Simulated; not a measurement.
**SrCo2As2: checking a spin model with pencil and paper**

The couplings of SrCo2As2 come from one DFT run. What ordering temperature do they give in mean field, and can the program's values be reproduced by hand?

Method: PBE; plane-wave spin-polarised DFT, collinear, default PAW files, exchange couplings from one run's states.

In doubt: couplings from runs with rigid moments are approximate, which bears on exchange couplings and what follows from them; warnings of the run leave room for a lower electronic state (in some of the runs), so energies may not be the lowest and differences between runs may mislead.

### 1. Set-up

Symmetry: I4/mmm, No. 139, tetragonal system. Conventional cell: a = 3.982 Å, b = 3.982 Å, c = 11.449 Å, α = 90.00°, β = 90.00°, γ = 90.00°. Sr has 8 As at 3.29 Å and 8 Co at 3.49 Å nearest. Co has 4 As at 2.30 Å and 4 Co at 2.82 Å and 4 Sr at 3.49 Å nearest. Nearest to As lie 4 Co at 2.30 Å and 4 Sr at 3.29 Å. Farther neighbours are not listed.

Coordinates:

```cif
data_structure
_symmetry_space_group_name_H-M 'I4/mmm'
_symmetry_Int_Tables_number 139
_cell_length_a 3.9815
_cell_length_b 3.9815
_cell_length_c 11.4487
_cell_angle_alpha 90.000
_cell_angle_beta 90.000
_cell_angle_gamma 90.000
_cell_volume 181.49
loop_
_atom_site_label
_atom_site_type_symbol
_atom_site_symmetry_multiplicity
_atom_site_Wyckoff_symbol
_atom_site_fract_x
_atom_site_fract_y
_atom_site_fract_z
_atom_site_occupancy
Sr1 Sr 2 a 0.00000 0.00000 0.00000 1
Co1 Co 4 d 0.00000 0.50000 0.25000 1
As1 As 4 e 0.00000 0.00000 0.35135 1
```

### 2. Given

Contents of input.yaml:

```yaml
crystal:
  lattice:
    - [-1.9907572976, 1.9907572976, 5.7243631815]
    - [1.9907572976, -1.9907572976, 5.7243631815]
    - [1.9907572976, 1.9907572976, -5.7243631815]
  atoms:
    - { symbol: Sr, position: [0.0, 0.0, 0.0] }
    - { symbol: Co, position: [0.75, 0.25, 0.5], spin: 0.5 }
    - { symbol: Co, position: [0.25, 0.75, 0.5], spin: 0.5 }
    - { symbol: As, position: [0.35135471, 0.35135471, 0.0] }
    - { symbol: As, position: [0.64864529, 0.64864529, 0.0] }
magnetization:
  spin_polarized: true
kpoints:
  mp_grid: { grid: [12, 12, 12] }
  band_path:
    path:
      - [0.0, 0.0, 0.0]
      - [0.0, 0.0, 0.5]
      - [0.25, 0.25, 0.25]
      - [0.0, 0.5, 0.0]
      - [0.0, 0.0, 0.0]
      - [0.5, 0.5, -0.5]
      - [0.280235857, 0.719764143, -0.280235857]
    npoints: 11
hamiltonian:
  xc: pbe
scf:
  occupations: { method: fermi_dirac, width: 0.1 }
  lower_state_search: "off"
output:
  write_bands: true
  eigenstates:
    nscf_kmesh: { grid: [14, 14, 14] }
    top_band: c74
    exchange_couplings: { magnetic: [{ species: Co }], moments: rigid }
checkpoint:
  read: ground.run
```

Run with:

```sh
$ dft run input.yaml --threads 4 --pin off --max-ram 8192MiB --backend cpu --events-out ev --progress --plain --runs-dir out
```

Numbers of over 12 decimals in the logs are rounded to 6 here.

Log:

```text
[...]
k-point 0 ↑: bands = [... 33 lower, 11.8863, 12.1369, 12.1369, 12.1806, 13.7790, 14.9841, 14.9841, 15.6395, ... 4 higher]
  k-point 1 ↑: bands = [... 33 lower, 11.8209, 11.8787, 12.0468, 12.4090, 13.5570, 14.3257, 15.3854, 16.1259, ... 4 higher]
  k-point 2 ↑: bands = [... 33 lower, 11.6961, 11.7008, 11.8264, 12.5384, 13.2093, 13.6746, 15.7260, 16.1920, ... 4 higher]
  k-point 162 ↓: bands = [... 33 lower, 12.5962, 12.5962, 12.8851, 13.2239, 13.2939, 14.4761, 15.4124, 15.4124, ... 4 higher]
[key lines of the parts left out:]
SCF converged after 3 iterations
Magnetization: 1.0757 μB (37.5378 up, 36.4622 down)
Free energy (F): -23511.849671 eV
Fermi energy:    13.022863 eV
```

Elapsed: 5 min, on 4 threads of Arm Neoverse V1, shared host; peak memory 2.8 GiB; 20 min of CPU time.

This run about the ferromagnetic state, at rigid moments, gave the couplings below. The convention is E = −Σ J_ij e_i·e_j over ordered pairs of unit vectors, so every pair counts twice and J > 0 favours parallel moments. The Co atoms that carry the moments see the same couplings, so one of them stands for all; s is +1 for neighbours whose moment is parallel in this state and −1 for opposed ones.

| distance (Å) | neighbours z | s | J (meV) |
| --- | --- | --- | --- |
| 2.82 | 4 | +1 | 4.45 |
| 3.98 | 4 | +1 | -0.321 |
| 5.63 | 4 | +1 | 1.55 |
| 5.72 | 2 | +1 | -0.0484 |
| 6.30 | 8 | +1 | -0.0173 |
| 6.38 | 8 | +1 | 0.0493 |
| 6.97 | 4 | +1 | -0.0314 |
| 6.97 | 4 | +1 | 0.0558 |
| 7.96 | 4 | +1 | 0.0607 |
| 8.03 | 8 | +1 | 0.0223 |
| 8.45 | 4 | +1 | 0.225 |

Shells beyond 8.45 Å are left out: from this cut on the running sum stays, over the next shells, within 2.5 % of the sum out to 11.8 Å, so closeness to the program's value is partly built in; the exercise shows the formula.

### 3. Mean-field temperature

In mean field each spin sees h = 2 J₀ m along its own direction, with J₀ = Σ z s J (the 2 comes from counting each pair twice). For classical unit spins m = coth x − 1/x with x = h/k_BT, which is x/3 for small x, so order sets in at k_BT = 2 J₀/3.

| distance (Å) | z × s × J | term (meV) | running J₀ (meV) | 2 J₀/3k_B (K) |
| --- | --- | --- | --- | --- |
| 2.82 | 4 × (+1) × (4.45) | 17.8 | 17.8 | 138 |
| 3.98 | 4 × (+1) × (-0.321) | -1.28 | 16.5 | 128 |
| 5.63 | 4 × (+1) × (1.55) | 6.2 | 22.7 | 176 |
| 5.72 | 2 × (+1) × (-0.0484) | -0.0968 | 22.6 | 175 |
| 6.30 | 8 × (+1) × (-0.0173) | -0.138 | 22.5 | 174 |
| 6.38 | 8 × (+1) × (0.0493) | 0.394 | 22.9 | 177 |
| 6.97 | 4 × (+1) × (-0.0314) | -0.126 | 22.7 | 176 |
| 6.97 | 4 × (+1) × (0.0558) | 0.223 | 23.0 | 178 |
| 7.96 | 4 × (+1) × (0.0607) | 0.243 | 23.2 | 180 |
| 8.03 | 8 × (+1) × (0.0223) | 0.178 | 23.4 | 181 |
| 8.45 | 4 × (+1) × (0.225) | 0.9 | 24.3 | 188 |

With k_B = 0.08617 meV/K: T = 2 × 24.29 / (3 × 0.08617) = 188 K. The program, summing all shells, gives 185 K.

### 4. A check against total energies

The energy of a collinear order is −Σ z s J a spin, with the signs s of that order. Summed by program over every pair out to 11.8 Å, against the free energies of self-consistent runs at a smearing of 0.1 eV (meV a magnetic atom, above «ferro ++»; q in fractions of the reciprocal vectors of the smallest cell):

| typed order | from the couplings | self-consistent | largest moment (μB) |
| --- | --- | --- | --- |
| antiferro q=(1/2,1/2,1/2) +−+− | 1.49 | 1.50 | 0.51 |
| antiferro q=(0,0,1/2) +−−+ | 16.1 | 14.5 | 0.41 |
| antiferro q=(0,0,1/2) +−+− | 16.3 | 14.6 | 0.41 |

### 5. What came out

```yaml
j0_from_the_table: 24.3 meV
mean_field_temperature_by_hand: 188 K
mean_field_temperature_of_the_program: 185 K
```

What this shows: The table gives J₀ = 24.3 meV and a mean-field temperature of 188 K, 1.4 % from the program's value. Summed by distance, the neighbours at 2.82 Å support the order most, with 17.8 meV. The negative terms, 4 of 11, work against the order and lower J₀ by 1.64 meV together. The couplings miss the energies of the other orders by up to 11 %; leaving out the last 1 Å of pairs moves the sums by up to 0.149 meV. Fluctuations lower the estimate: 116 K by Tyablikov, against 185 K in mean field.

What this leaves open: This exercise is set only for crystals whose listed pairs give the program's mean-field value within 4 %, so that agreement is no test of the method. Temperatures are for classical spins of fixed length. Couplings at rigid moments can miss size and sign. Moments collapsed or turned in other starts, so a Heisenberg model is a rough guide here. The cell is a computed entry of a database, at its computed volume; whether it is the phase that this substance takes at low temperature was not checked, so the results belong to this structure alone. Left out of this account: 1 Monte Carlo run that failed a check (kept pairs that miss the full mean field or do not join the spins in all directions, a cold end out of equilibrium, or a doubtful anisotropy). The program's own search for lower states was off in the run that this rests on.

[Logs and program files are shortened in this print: banners, set-up blocks, solver, clock and traceback lines can be left out without a mark of their own.]

[Logs are printed without paths, hosts, clocks, repeated set-up lines and the standing remarks that a program may print on its own settings, such as how far it seeks lower states.]

[Hosts, paths, dates, database ids (printed as entryN), source tags and the programs' standing remarks are cut or masked in the printed files.]

[Where a cell is said to come from a database of computed structures, the database is the Materials Project.]
